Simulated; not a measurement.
## The vacancy V_O (site 1) in PdSO4 (C2/c) at charge −1

Wanted: the geometry of V_O (site 1) at charge −1 in PdSO4 (C2/c), and the states that it brings. We take a cell of 48 host atoms with 1 O taken out.

Calculated with an electronic-structure code; plane-wave PAW DFT, LDA and PBEsol; relaxation and single points of a defect supercell at fixed charge in a uniform background.

## Step 1: Starting point

The cell holds 47 atoms: 8 Pd, 8 S and 31 O. Cell: a = 9.663 Å, b = 9.355 Å, c = 9.505 Å, α = 61.6°, β = 72.9°, γ = 59.9°. It derives from PdSO4 (space group C2/c). Nearest the centre at fractional (0.646, 0.442, 0.569): S11 at 1.48 Å, Pd8 at 1.98 Å, O23 at 2.38 Å, O19 at 2.42 Å, O43 at 2.46 Å, O20 at 2.70 Å, O26 at 2.90 Å, O37 at 2.93 Å. The cell carries charge −1.

Known beforehand: the electronic dielectric constant, principal values (3.84, 4.15, 4.88), and the static one, principal values (5.25, 5.51, 6.63), computed on the host (DFPT, LDA).

The cell's shortest repeat is 9.4 Å.

The run is spin-polarised, with the moment locked to 1 μB.

## Step 2: Geometry, LDA

The atoms start from small random displacements. Forces are taken at the zone centre alone. The cell holds 1 electron more than the neutral one, with a uniform background that keeps it neutral on the whole. The electron count is odd, so at least one spin is unpaired; this run locks the moment at 1 μB.

qm1_M1.relax/input.yaml

```yaml
crystal:
  lattice:
    - [-1.42657716, 6.12807884, 7.33403618]
    - [5.839451, 0.0, 7.30859539]
    - [7.26602816, 6.12807884, -0.02544079]
  atoms:
    - { symbol: Pd, position: [0.0, 0.5, 0.25] }
    - { symbol: Pd, position: [0.0, 0.5, 0.75] }
    - { symbol: Pd, position: [0.5, 0.0, 0.25] }
    - { symbol: Pd, position: [0.5, 0.0, 0.75] }
    - { symbol: Pd, position: [0.0, 0.0, 0.25] }
    - { symbol: Pd, position: [0.0, 0.0, 0.75] }
    - { symbol: Pd, position: [0.5, 0.5, 0.25] }
    - { symbol: Pd, position: [0.5, 0.5, 0.75] }
    - { symbol: S, position: [0.16438626, 0.08561374, 0.41438626] }
    - { symbol: S, position: [0.16438626, 0.08561374, 0.91438626] }
    - { symbol: S, position: [0.66438626, 0.58561374, 0.41438626] }
    - { symbol: S, position: [0.66438626, 0.58561374, 0.91438626] }
    - { symbol: S, position: [0.33561374, 0.41438626, 0.08561374] }
    - { symbol: S, position: [0.33561374, 0.41438626, 0.58561374] }
    - { symbol: S, position: [0.83561374, 0.91438626, 0.08561374] }
    - { symbol: S, position: [0.83561374, 0.91438626, 0.58561374] }
    - { symbol: O, position: [0.16635356, 0.04505252, 0.28044555] }
    - { symbol: O, position: [0.16635356, 0.04505252, 0.78044555] }
    - { symbol: O, position: [0.66635356, 0.54505252, 0.28044555] }
    - { symbol: O, position: [0.66635356, 0.54505252, 0.78044555] }
    - { symbol: O, position: [0.03044555, 0.25814837, 0.41635356] }
    - { symbol: O, position: [0.03044555, 0.25814837, 0.91635356] }
    - { symbol: O, position: [0.53044555, 0.75814837, 0.41635356] }
    - { symbol: O, position: [0.53044555, 0.75814837, 0.91635356] }
    - { symbol: O, position: [0.33364644, 0.45494748, 0.21955445] }
    - { symbol: O, position: [0.33364644, 0.45494748, 0.71955445] }
    - { symbol: O, position: [0.83364644, 0.95494748, 0.21955445] }
    - { symbol: O, position: [0.83364644, 0.95494748, 0.71955445] }
    - { symbol: O, position: [0.46955445, 0.24185163, 0.08364644] }
    - { symbol: O, position: [0.46955445, 0.24185163, 0.58364644] }
    - { symbol: O, position: [0.96955445, 0.74185163, 0.08364644] }
    - { symbol: O, position: [0.96955445, 0.74185163, 0.58364644] }
    - { symbol: O, position: [0.18101711, 0.40693503, 0.10443972] }
    - { symbol: O, position: [0.18101711, 0.40693503, 0.60443972] }
    - { symbol: O, position: [0.68101711, 0.90693503, 0.10443972] }
    - { symbol: O, position: [0.68101711, 0.90693503, 0.60443972] }
    - { symbol: O, position: [0.35443972, 0.55760814, 0.43101711] }
    - { symbol: O, position: [0.35443972, 0.55760814, 0.93101711] }
    - { symbol: O, position: [0.85443972, 0.05760814, 0.43101711] }
    - { symbol: O, position: [0.85443972, 0.05760814, 0.93101711] }
    - { symbol: O, position: [0.31898289, 0.09306497, 0.39556028] }
    - { symbol: O, position: [0.31898289, 0.09306497, 0.89556028] }
    - { symbol: O, position: [0.81898289, 0.59306497, 0.39556028] }
    - { symbol: O, position: [0.81898289, 0.59306497, 0.89556028] }
    - { symbol: O, position: [0.14556028, 0.94239186, 0.06898289] }
    - { symbol: O, position: [0.14556028, 0.94239186, 0.56898289] }
    - { symbol: O, position: [0.64556028, 0.44239186, 0.06898289] }
  host:
    repeats: [1, 1, 1]
    atoms:
      - { symbol: Pd, position: [0.0, 0.5, 0.25] }
      - { symbol: Pd, position: [0.0, 0.5, 0.75] }
      # ... 46 more atoms of the perfect host
total_charge: -1
basis:
  ecutwfc: 420
  xc_grid: 2
hamiltonian:
  xc: lda
kpoints:
  mp_grid: { grid: [1, 1, 1] }
magnetization:
  spin_polarized: true
  initial_magnetization: 1
  spin_locking: { lock_magnetization: hard }
scf:
  occupations: { method: fixed }
  max_iter: 80
output:
  forces: true
  charged_corrections:
    epsilon: [[4.16, 0.0, -0.48], [0.0, 4.15, 0.0], [-0.48, 0.0, 4.56]]
    static_epsilon: [[5.67, 0.0, -0.63], [0.0, 5.51, 0.0], [-0.63, 0.0, 6.21]]
    defect_position: [0.643647, 0.451239, 0.564137]
relax:
  f_tol: 0.02
  max_steps: 80
  random_displacement: { seed: 2941 }
checkpoint:
  write: "../qm1_M1.relax.run"
  compress: false
  write_wavefunctions: true
  write_every: 100000
```

The run is started by

```sh
$ dft run input.yaml --threads 4 --pin off --max-ram 6594MiB --backend cpu --events-out ev --progress --plain --runs-dir out
```

Numbers of over 12 decimals in the logs are rounded to 6 here.

Log:

```text
[... repeated set-up lines and file paths are left out, and long positions are rounded to six places ...]
Engine: dft, aarch64-unknown-linux-gnu
Pseudopotentials: kind: paw
Pseudopotential: Pd, paw, valence charge 18, recommended cutoff 420 eV (normal), Pd.paw
Pseudopotential: S, paw, valence charge 6, recommended cutoff 420 eV (normal), S.paw
Pseudopotential: O, paw, valence charge 6, recommended cutoff 420 eV (normal), O.paw
Functional definition: SPW92
  exchange = slater_x
  correlation = pw_c
Crystal: 47 atoms, lattice volume = 652.677 Å³
Basis set: ecut = 420 eV, 12737 PW (Γ), exchange–correlation on 144×128×128 points (8 copies of the dense FFT grid, shifted against one another)
Bands: 237, of which v1, the nominal top of the filled ones, is band 190 counted from 1 (189 counted from 0)
Symmetry: 1 space group operations
k-points: 1
Non-local potential: Pd, projectors of the file, l = 0: 2, l = 1: 2, l = 2: 2, l = 3: 1
Non-local potential: S, projectors of the file, l = 0: 2, l = 1: 2, l = 2: 2
Non-local potential: O, projectors of the file, l = 0: 2, l = 1: 2, l = 2: 1
PAW form: soft (Blöchl's): semilocal exchange-correlation on the pseudo side does not see the compensation charge
PAW frozen core: Pd, regenerated for the run's functional, and the local potential with it (the file was generated under x = pbe(κ = 0.804, μ = 0.219515), c = pbe(β = 0.066725))
PAW frozen core: S, regenerated for the run's functional, and the local potential with it (the file was generated under x = pbe(κ = 0.804, μ = 0.219515), c = pbe(β = 0.066725))
PAW frozen core: O, regenerated for the run's functional, and the local potential with it (the file was generated under x = pbe(κ = 0.804, μ = 0.219515), c = pbe(β = 0.066725))
PAW one-centre angular grid: Pd, 590 points (default); XC on 64 Gauss nodes
PAW one-centre angular grid: S, 110 points (default); XC on 64 Gauss nodes
PAW one-centre angular grid: O, 110 points (default); XC on 64 Gauss nodes
Initial density: superposition of atomic densities (chi_scale 0.1, normalization cell, long waves kept (reshape's long-wave potential 0.11 eV rms))
Starting moments: Σ|m| = 1 μB on 47 of 47 sites
Initial wavefunctions: pseudopotential atomic-orbital guess
Functional: x = slater, c = lda
SCF iter   1: F=—  HF=-78907.102125 eV  |F-HF|=—  |Δ(HF+E_count)|=         —  Δρ=6.82e-2 (↑6.62e-2 ↓6.82e-2)  dr2=9.38e1  dr2_m=5.68e-1  M=1.000 μB ∫|m|=1.069 μB  β_m=0.30  ethr=3.10e-3  ⟨swp⟩=4.0  Hψ=1720  notcnv=0  defer=82
preconditioner: auto → Resta (q_TF=auto, 2.492 Å⁻¹)  ε∞=4.3  [insulator: Δε(μ)=0.972 eV  Ē_g=14.309 eV  n_scr=170 (ndim 8)  ℏωp=25.8 eV  f_vac=0.199  ε∞_Penn≈4.3]
spin=Collinear: Resta preconditioning applied to the charge; magnetization (m = ρ↑ − ρ↓) channel mixes plain (no charge-response kernel on spin).
SCF iter   2: F=—  HF=-78887.083942 eV  |F-HF|=—  |Δ(HF+E_count)|=    2.00e1  Δρ=3.57e-2 (↑3.27e-2 ↓3.57e-2)  dr2=1.79e1  dr2_m=6.58e-2  M=1.000 μB ∫|m|=1.046 μB  β_m=0.40  ethr=3.10e-3  ⟨swp⟩=3.0  Hψ=828  notcnv=0  defer=89
SCF iter   3: F=—  HF=-78882.682925 eV  |F-HF|=—  |Δ(HF+E_count)|=    4.40e0  Δρ=1.86e-2 (↑1.86e-2 ↓1.53e-2)  dr2=4.16e0  dr2_m=1.59e-1  M=1.000 μB ∫|m|=1.065 μB  β_m=0.45  ethr=3.10e-3  ⟨swp⟩=2.0  Hψ=759  notcnv=0  defer=81
SCF iter   4: F=—  HF=-78882.148465 eV  |F-HF|=—  |Δ(HF+E_count)|=   5.34e-1  Δρ=1.61e-2 (↑1.61e-2 ↓7.98e-3)  dr2=3.52e0  dr2_m=2.18e-1  M=1.000 μB ∫|m|=1.087 μB  β_m=0.41  ethr=1.10e-3  ⟨swp⟩=2.0  Hψ=783  notcnv=0  defer=86
SCF iter   5: F=—  HF=-78881.837193 eV  |F-HF|=—  |Δ(HF+E_count)|=   3.11e-1  Δρ=4.79e-3 (↑4.79e-3 ↓2.69e-3)  dr2=3.22e-1  dr2_m=2.17e-2  M=1.000 μB ∫|m|=1.082 μB  β_m=0.38  ethr=9.28e-4  ⟨swp⟩=2.0  Hψ=477  notcnv=0  defer=88
SCF iter   6: F=—  HF=-78881.806851 eV  |F-HF|=—  |Δ(HF+E_count)|=   3.03e-2  Δρ=2.81e-3 (↑2.81e-3 ↓1.18e-3)  dr2=1.00e-1  dr2_m=1.07e-2  M=1.000 μB ∫|m|=1.082 μB  β_m=0.50  ethr=8.50e-5  ⟨swp⟩=2.0  Hψ=512  notcnv=0  defer=91
SCF iter   7: F=—  HF=-78881.801444 eV  |F-HF|=—  |Δ(HF+E_count)|=   5.41e-3  Δρ=9.70e-4 (↑9.70e-4 ↓5.65e-4)  dr2=1.38e-2  dr2_m=8.55e-4  M=1.000 μB ∫|m|=1.089 μB  β_m=0.60  ethr=2.65e-5  ⟨swp⟩=2.0  Hψ=405  notcnv=0  defer=90
SCF iter   8: F=—  HF=-78881.801309 eV  |F-HF|=—  |Δ(HF+E_count)|=   1.35e-4  Δρ=4.75e-4 (↑4.75e-4 ↓2.77e-4)  dr2=4.23e-3  dr2_m=1.76e-4  M=1.000 μB ∫|m|=1.092 μB  β_m=0.57  ethr=3.65e-6  ⟨swp⟩=2.0  Hψ=577  notcnv=0  defer=89
SCF iter   9: F=—  HF=-78881.800430 eV  |F-HF|=—  |Δ(HF+E_count)|=   8.79e-4  Δρ=2.10e-4 (↑2.10e-4 ↓1.28e-4)  dr2=9.02e-4  dr2_m=2.14e-5  M=1.000 μB ∫|m|=1.094 μB  β_m=0.55  ethr=1.12e-6  ⟨swp⟩=2.5  Hψ=613  notcnv=0  defer=88
SCF iter  10: F=—  HF=-78881.800415 eV  |F-HF|=—  |Δ(HF+E_count)|=   1.47e-5  Δρ=1.11e-4 (↑1.11e-4 ↓7.03e-5)  dr2=2.54e-4  dr2_m=7.47e-6  M=1.000 μB ∫|m|=1.094 μB  β_m=0.54  ethr=2.38e-7  ⟨swp⟩=2.0  Hψ=740  notcnv=0  defer=86
SCF iter  11: F=—  HF=-78881.800422 eV  |F-HF|=—  |Δ(HF+E_count)|=   7.20e-6  Δρ=5.88e-5 (↑5.88e-5 ↓3.64e-5)  dr2=6.31e-5  dr2_m=4.41e-6  M=1.000 μB ∫|m|=1.094 μB  β_m=0.54  ethr=6.69e-8  ⟨swp⟩=2.0  Hψ=459  notcnv=0  defer=84
SCF iter  12: F=—  HF=-78881.800430 eV  |F-HF|=—  |Δ(HF+E_count)|=   7.24e-6  Δρ=3.13e-5 (↑3.13e-5 ↓1.86e-5)  dr2=1.76e-5  dr2_m=1.03e-6  M=1.000 μB ∫|m|=1.094 μB  β_m=0.52  ethr=1.66e-8  ⟨swp⟩=2.0  Hψ=744  notcnv=0  defer=85
SCF iter  13: F=—  HF=-78881.800431 eV  |F-HF|=—  |Δ(HF+E_count)|=   1.77e-6  Δρ=1.05e-5 (↑1.05e-5 ↓8.31e-6)  dr2=2.08e-6  dr2_m=1.47e-7  M=1.000 μB ∫|m|=1.094 μB  β_m=0.65  ethr=2.64e-9  ⟨swp⟩=3.0  Hψ=1223  notcnv=0
SCF iter  14: F=-78881.800432 eV  HF=-78881.800432 eV  |F-HF|=3.74e-7  |Δ(HF+E_count)|=   1.04e-6  Δρ=6.71e-6 (↑6.71e-6 ↓4.20e-6)  dr2=7.53e-7  dr2_m=4.33e-8  M=1.000 μB ∫|m|=1.094 μB  ethr=5.49e-10  ⟨swp⟩=2.5  Hψ=868  notcnv=0
SCF 1 converged in 14 iterations: F = -78881.800432 eV  dr2 = 7.53e-7
  greatest PAW one-centre occupation: 0.998 electrons in one spin orbital (limit 2), on the Pd atom at site 7 (counted from 0), in its partial waves of l = 0
relax step   1: F+E_penalty+E_count = -78881.80043212 eV  Δ(F+E_penalty+E_count) = +0.000e0 eV  max|allowed force component| = 7.190e0 eV/Å  Δτ_max = 0.0000 Å  (14 SCF iters, dr2 threshold 1.00e-5 eV, accepted)
[... the SCF cycles and remarks between the steps are left out from here to the last step ...]
relax step   2: F+E_penalty+E_count = -78884.14876987 eV  Δ(F+E_penalty+E_count) = -2.348e0 eV  max|allowed force component| = 4.712e0 eV/Å  Δτ_max = 0.1062 Å  (9 SCF iters, dr2 threshold 1.00e-4 eV, accepted)
[...]
relax step  10: F+E_penalty+E_count = -78886.10978327 eV  Δ(F+E_penalty+E_count) = -8.437e-4 eV  max|allowed force component| = 8.179e-2 eV/Å  Δτ_max = 0.0307 Å  (9 SCF iters, dr2 threshold 1.61e-6 eV, accepted)
relax step  11: F+E_penalty+E_count = -78886.11125660 eV  Δ(F+E_penalty+E_count) = -1.473e-3 eV  max|allowed force component| = 2.743e-2 eV/Å  Δτ_max = 0.0179 Å  (7 SCF iters, dr2 threshold 2.32e-6 eV, accepted)
SCF iter   1: F=—  HF=-78886.112649 eV  |F-HF|=—  |Δ(HF+E_count)|=         —  Δρ=6.91e-4 (↑6.69e-4 ↓6.91e-4)  dr2=3.08e-3  dr2_m=1.09e-4  M=1.000 μB ∫|m|=1.092 μB  β_m=0.30  ethr=1.26e-5  ⟨swp⟩=5.0  Hψ=969  notcnv=0  defer=91
SCF iter   2: F=—  HF=-78886.112299 eV  |F-HF|=—  |Δ(HF+E_count)|=   3.49e-4  Δρ=4.82e-4 (↑4.40e-4 ↓4.82e-4)  dr2=1.30e-3  dr2_m=2.46e-5  M=1.000 μB ∫|m|=1.092 μB  β_m=0.47  ethr=8.12e-7  ⟨swp⟩=1.0  Hψ=508  notcnv=0  defer=91
SCF iter   3: F=—  HF=-78886.112138 eV  |F-HF|=—  |Δ(HF+E_count)|=   1.61e-4  Δρ=3.00e-4 (↑3.00e-4 ↓2.37e-4)  dr2=9.44e-4  dr2_m=5.03e-5  M=1.000 μB ∫|m|=1.092 μB  β_m=0.52  ethr=3.42e-7  ⟨swp⟩=2.0  Hψ=726  notcnv=0  defer=80
SCF iter   4: F=—  HF=-78886.112042 eV  |F-HF|=—  |Δ(HF+E_count)|=   9.60e-5  Δρ=6.58e-5 (↑6.58e-5 ↓5.61e-5)  dr2=6.98e-5  dr2_m=1.20e-6  M=1.000 μB ∫|m|=1.092 μB  β_m=0.50  ethr=2.49e-7  ⟨swp⟩=2.0  Hψ=449  notcnv=0  defer=80
SCF iter   5: F=—  HF=-78886.111408 eV  |F-HF|=—  |Δ(HF+E_count)|=   6.34e-4  Δρ=2.27e-5 (↑2.27e-5 ↓2.18e-5)  dr2=8.53e-6  dr2_m=3.57e-8  M=1.000 μB ∫|m|=1.092 μB  β_m=0.59  ethr=1.84e-8  ⟨swp⟩=2.0  Hψ=653  notcnv=0  defer=80
SCF iter   6: F=—  HF=-78886.111407 eV  |F-HF|=—  |Δ(HF+E_count)|=   6.94e-7  Δρ=1.18e-5 (↑1.18e-5 ↓9.20e-6)  dr2=3.50e-6  dr2_m=3.40e-8  M=1.000 μB ∫|m|=1.092 μB  β_m=0.53  ethr=2.25e-9  ⟨swp⟩=2.0  Hψ=737  notcnv=0  defer=80
SCF iter   7: F=—  HF=-78886.111407 eV  |F-HF|=—  |Δ(HF+E_count)|=   4.15e-7  Δρ=3.68e-6 (↑3.68e-6 ↓3.50e-6)  dr2=4.03e-7  dr2_m=1.98e-9  M=1.000 μB ∫|m|=1.092 μB  β_m=0.64  ethr=9.23e-10  ⟨swp⟩=2.0  Hψ=733  notcnv=0  defer=80
SCF iter   8: F=—  HF=-78886.111407 eV  |F-HF|=—  |Δ(HF+E_count)|=   2.35e-8  Δρ=1.94e-6 (↑1.94e-6 ↓1.86e-6)  dr2=1.11e-7  dr2_m=5.62e-10  M=1.000 μB ∫|m|=1.092 μB  β_m=0.69  ethr=2.64e-11  ⟨swp⟩=3.5  Hψ=1233  notcnv=0
SCF iter   9: F=-78886.111407 eV  HF=-78886.111407 eV  |F-HF|=1.67e-8  |Δ(HF+E_count)|=   1.04e-8  Δρ=1.03e-6 (↑1.03e-6 ↓9.79e-7)  dr2=2.84e-8  dr2_m=5.21e-11  M=1.000 μB ∫|m|=1.092 μB  ethr=2.64e-11  ⟨swp⟩=3.0  Hψ=1232  notcnv=0
SCF 12 converged in 9 iterations: F = -78886.111407 eV  dr2 = 2.84e-8
relax step  12: F+E_penalty+E_count = -78886.11140691 eV  Δ(F+E_penalty+E_count) = -1.503e-4 eV  max|allowed force component| = 1.491e-2 eV/Å  Δτ_max = 0.0080 Å  (9 SCF iters, accepted)
NSCF: frozen V_eff on 1 k-points
the band table was solved once a step of the walk had ended and its energy, with any forces and stress, was formed, with the checks that follow a solve (2086 applications of the Hamiltonian). They found nothing against the state; [...]
SCF converged after 9 iterations
Stability checked in part: among states of this total moment the steps that led to this state did not find it unstable. No probe was made; neither looks for a lower state of another moment (fixed_total_moment; see scf.lower_state_search)
Magnetization: 1.0000 μB (190.0000 up, 189.0000 down)
Absolute magnetization: 1.0836 μB (∫|ρ↑−ρ↓|, with the PAW one-centre terms)
Spin contamination: 0.0025 ħ² per cell (⟨S²⟩ above its minimum at these occupations)
Per-site moments (μB) at R_I (Å): [(0.071150, 0.819348), (0.034346, 0.815623), (0.049105, 0.808916), [... 44 left out ...]
Free energy (F): -78886.111407 eV
Harris-Foulkes:  -78886.111407 eV  (|F-HF|=1.67e-8)
Internal energy: -78886.111407 eV  (E = F + TS)
E sigma→0 (E₀):  -78886.111407 eV
Fermi energy:    6.254594 (↑ 6.254594, ↓ 5.438142) eV
--- Per-component energies (eV) ---
  E_band       = -4104.306976
  E_kinetic    = 10483.440823
  E_local      = -41850.453029  (includes V_loc(G=0)·N_el)
  E_nonlocal   = 3574.224338
  E_hartree    = 16412.181171
  E_xc         = -4348.598674
  E_vxc        = -5271.806982  (∫ρ·V_xc dr)
  E_paw        = -38115.001662  (= ΣΔE_a)
  E_vpaw       = -3864.150781  (= ΣTr[D̂ρ^β])
  E_aug_tail   = 0.079854  (compensation charges beyond the density's cutoff)
  E_ewald      = -25051.660244
  E_core_change = 9.676016  (= ΣΔE_core)
  E_smearing   = -0.000000  (= −TS)
  E_closure    = 0.000000  (closes the sum)
  E_deformation_potential = -11.908613  (in the stress; not in F)
  Σ components = -78886.111407   (vs F -78886.111407, Δ=0.00e0)
--- Forces (eV/Å), atoms counted from 1 ---
  atom   1  Pd    -0.00285991     0.00281763    -0.00188592
  atom   2  Pd    -0.00107650     0.00166031     0.00582694
  [... 5 atoms left out ...]
  atom   8  Pd    -0.00229225     0.00724394     0.00916128
  [... 2 atoms left out ...]
  atom  11  S     -0.00221040    -0.01158661     0.01491152
  [... 2 atoms left out ...]
  atom  14  S      0.00260729     0.00140885    -0.00769224
  [... 4 atoms left out ...]
  atom  19  O      0.00291836     0.00437143     0.00342792
  atom  20  O      0.00085324    -0.00021700    -0.00105134
  [... 2 atoms left out ...]
  atom  23  O      0.00295412    -0.00005718    -0.00999445
  [... 2 atoms left out ...]
  atom  26  O     -0.00410054    -0.00630456    -0.00660709
  [... 3 atoms left out ...]
  atom  30  O     -0.00099601    -0.00016329     0.00187796
  [... 6 atoms left out ...]
  atom  37  O      0.00038562     0.00324329    -0.00428485
  [... 5 atoms left out ...]
  atom  43  O     -0.00560699    -0.00176713    -0.00134707
  [... 4 atoms left out ...]
  max |Σ_I F_I| component: 5.06e-5 eV/Å
--- Charged-cell corrections in eV (Makov–Payne, q = -1.000 e, ε = [[5.670, 0.000, -0.630], [0.000, 5.510, 0.000], [-0.630, 0.000, 6.210]]) ---
  F (periodic)     = -78886.111407  (uncorrected; the corrections below are reported, never added to it)
  E_corr1          = +0.415342  (monopole, q²α_M/2ε̄L, of the cell on which ε is isotropic)
  F Makov-Payne    = -78885.696065  (F + E_corr1; no measured alignment; for a localised charge, not one spread in a band: unchecked)
  no potential alignment in this run, which stands beside a crystal: run the host's input off dft write-host-input, and read the two finished runs by dft place-levels (neither reads a slab, a wire or a sheet, whose cell leaves a vacuum)
--- Band table (eV) ---
  k-point 0 ↑: bands = ["-78.4996", "-78.4582", "-78.4376", "-78.3660", [... 229 left out ...] "13.6356", "13.6425", "13.7110", "13.8747"]
  k-point 0 ↓: bands = ["-78.4787", "-78.4417", "-78.4136", "-78.3336", [... 229 left out ...] "13.6469", "13.6557", "13.7212", "13.8866"]
--- Relaxed structure (12 steps of the walk, 10 accepted, 0 SCFs on fresh bases) ---
  F+E_penalty+E_count = -78886.11140691 eV   max|allowed force component| = 1.491e-2 eV/Å
  atoms:
    - { symbol: Pd, position: [-0.008958, 0.502090, 0.257890] }
    - { symbol: Pd, position: [0.006252, 0.497579, 0.756793] }
    [... 5 atoms left out ...]
    - { symbol: Pd, position: [0.527293, 0.503122, 0.712677] }
    [... 2 atoms left out ...]
    - { symbol: S, position: [0.648808, 0.579395, 0.454302] }
    [... 2 atoms left out ...]
    - { symbol: S, position: [0.334732, 0.406383, 0.579484] }
    [... 4 atoms left out ...]
    - { symbol: O, position: [0.660538, 0.513842, 0.329793] }
    - { symbol: O, position: [0.687203, 0.539093, 0.784278] }
    [... 2 atoms left out ...]
    - { symbol: O, position: [0.525766, 0.773001, 0.414640] }
    [... 2 atoms left out ...]
    - { symbol: O, position: [0.353632, 0.439318, 0.707362] }
    [... 3 atoms left out ...]
    - { symbol: O, position: [0.463433, 0.234107, 0.569066] }
    [... 6 atoms left out ...]
    - { symbol: O, position: [0.341358, 0.554270, 0.423048] }
    [... 5 atoms left out ...]
    - { symbol: O, position: [0.815762, 0.568132, 0.429469] }
    [... 4 atoms left out ...]
```

Wall time 78 s (4 threads of Arm Neoverse V2, shared host); peak memory 1.2 GiB; 5 min of CPU time.

Relaxation path:

| step | energy less that of the first step (eV) | largest force component (eV/Å) |
| --- | --- | --- |
| 1 | 0.0000 | 7.1895 |
| 2 | -2.3483 | 4.7119 |
| 3 | -3.9764 | 1.1954 |
| 4 | -4.2259 | 0.3347 |
| 5 | -4.2767 | 0.2690 |
| 6 | -4.2683 | 0.6181 |
| 7 | -4.3020 | 0.1355 |
| 8 | -4.2979 | 0.1637 |
| 9 | -4.3085 | 0.0798 |
| 10 | -4.3094 | 0.0818 |
| 11 | -4.3108 | 0.0274 |
| 12 | -4.3110 | 0.0149 |

Relaxation steps 6, 8 were tried and not accepted.

The atoms that moved most (Å, from the sites as typed, ahead of the random displacement, the mean shift of all atoms taken out):

| atom | dx | dy | dz | length |
| --- | --- | --- | --- | --- |
| O19 | 0.190 | 0.260 | -0.266 | 0.418 |
| Pd8 | -0.286 | -0.068 | 0.230 | 0.373 |
| S11 | 0.282 | 0.142 | -0.155 | 0.352 |
| O43 | 0.111 | 0.181 | -0.201 | 0.292 |
| O30 | -0.137 | -0.134 | -0.095 | 0.214 |
| O26 | -0.203 | 0.041 | 0.039 | 0.210 |
| O20 | -0.031 | 0.145 | 0.115 | 0.187 |
| O37 | -0.053 | -0.136 | -0.114 | 0.185 |

The largest force component ends at 0.0149 eV/Å, within the tolerance of 0.02 eV/Å. The energy fell by 4.31 eV, counted from the randomly displaced start.

Neighbours of the ideal centre at the end:

| atom | distance (Å) |
| --- | --- |
| S11 | 1.235 |
| Pd8 | 1.632 |
| O19 | 2.024 |
| O43 | 2.241 |
| O23 | 2.482 |
| O26 | 2.748 |
| O20 | 2.789 |
| O37 | 3.098 |
| S14 | 3.154 |

(Continued in part 2 of 2.)

[Logs are printed without paths, hosts, clocks, repeated set-up lines and the standing remarks that a program may print on its own settings, such as how far it seeks lower states.]

[Hosts, paths, dates, database ids (printed as entryN), source tags and the programs' standing remarks are cut or masked in the printed files.]

[A defect's name tells the site on which it was built; relaxed atoms can leave that site.]

[For some hosts the program warned that the k-mesh of the response run may be too coarse for force constants and the static dielectric constant; such warnings are not shown here.]
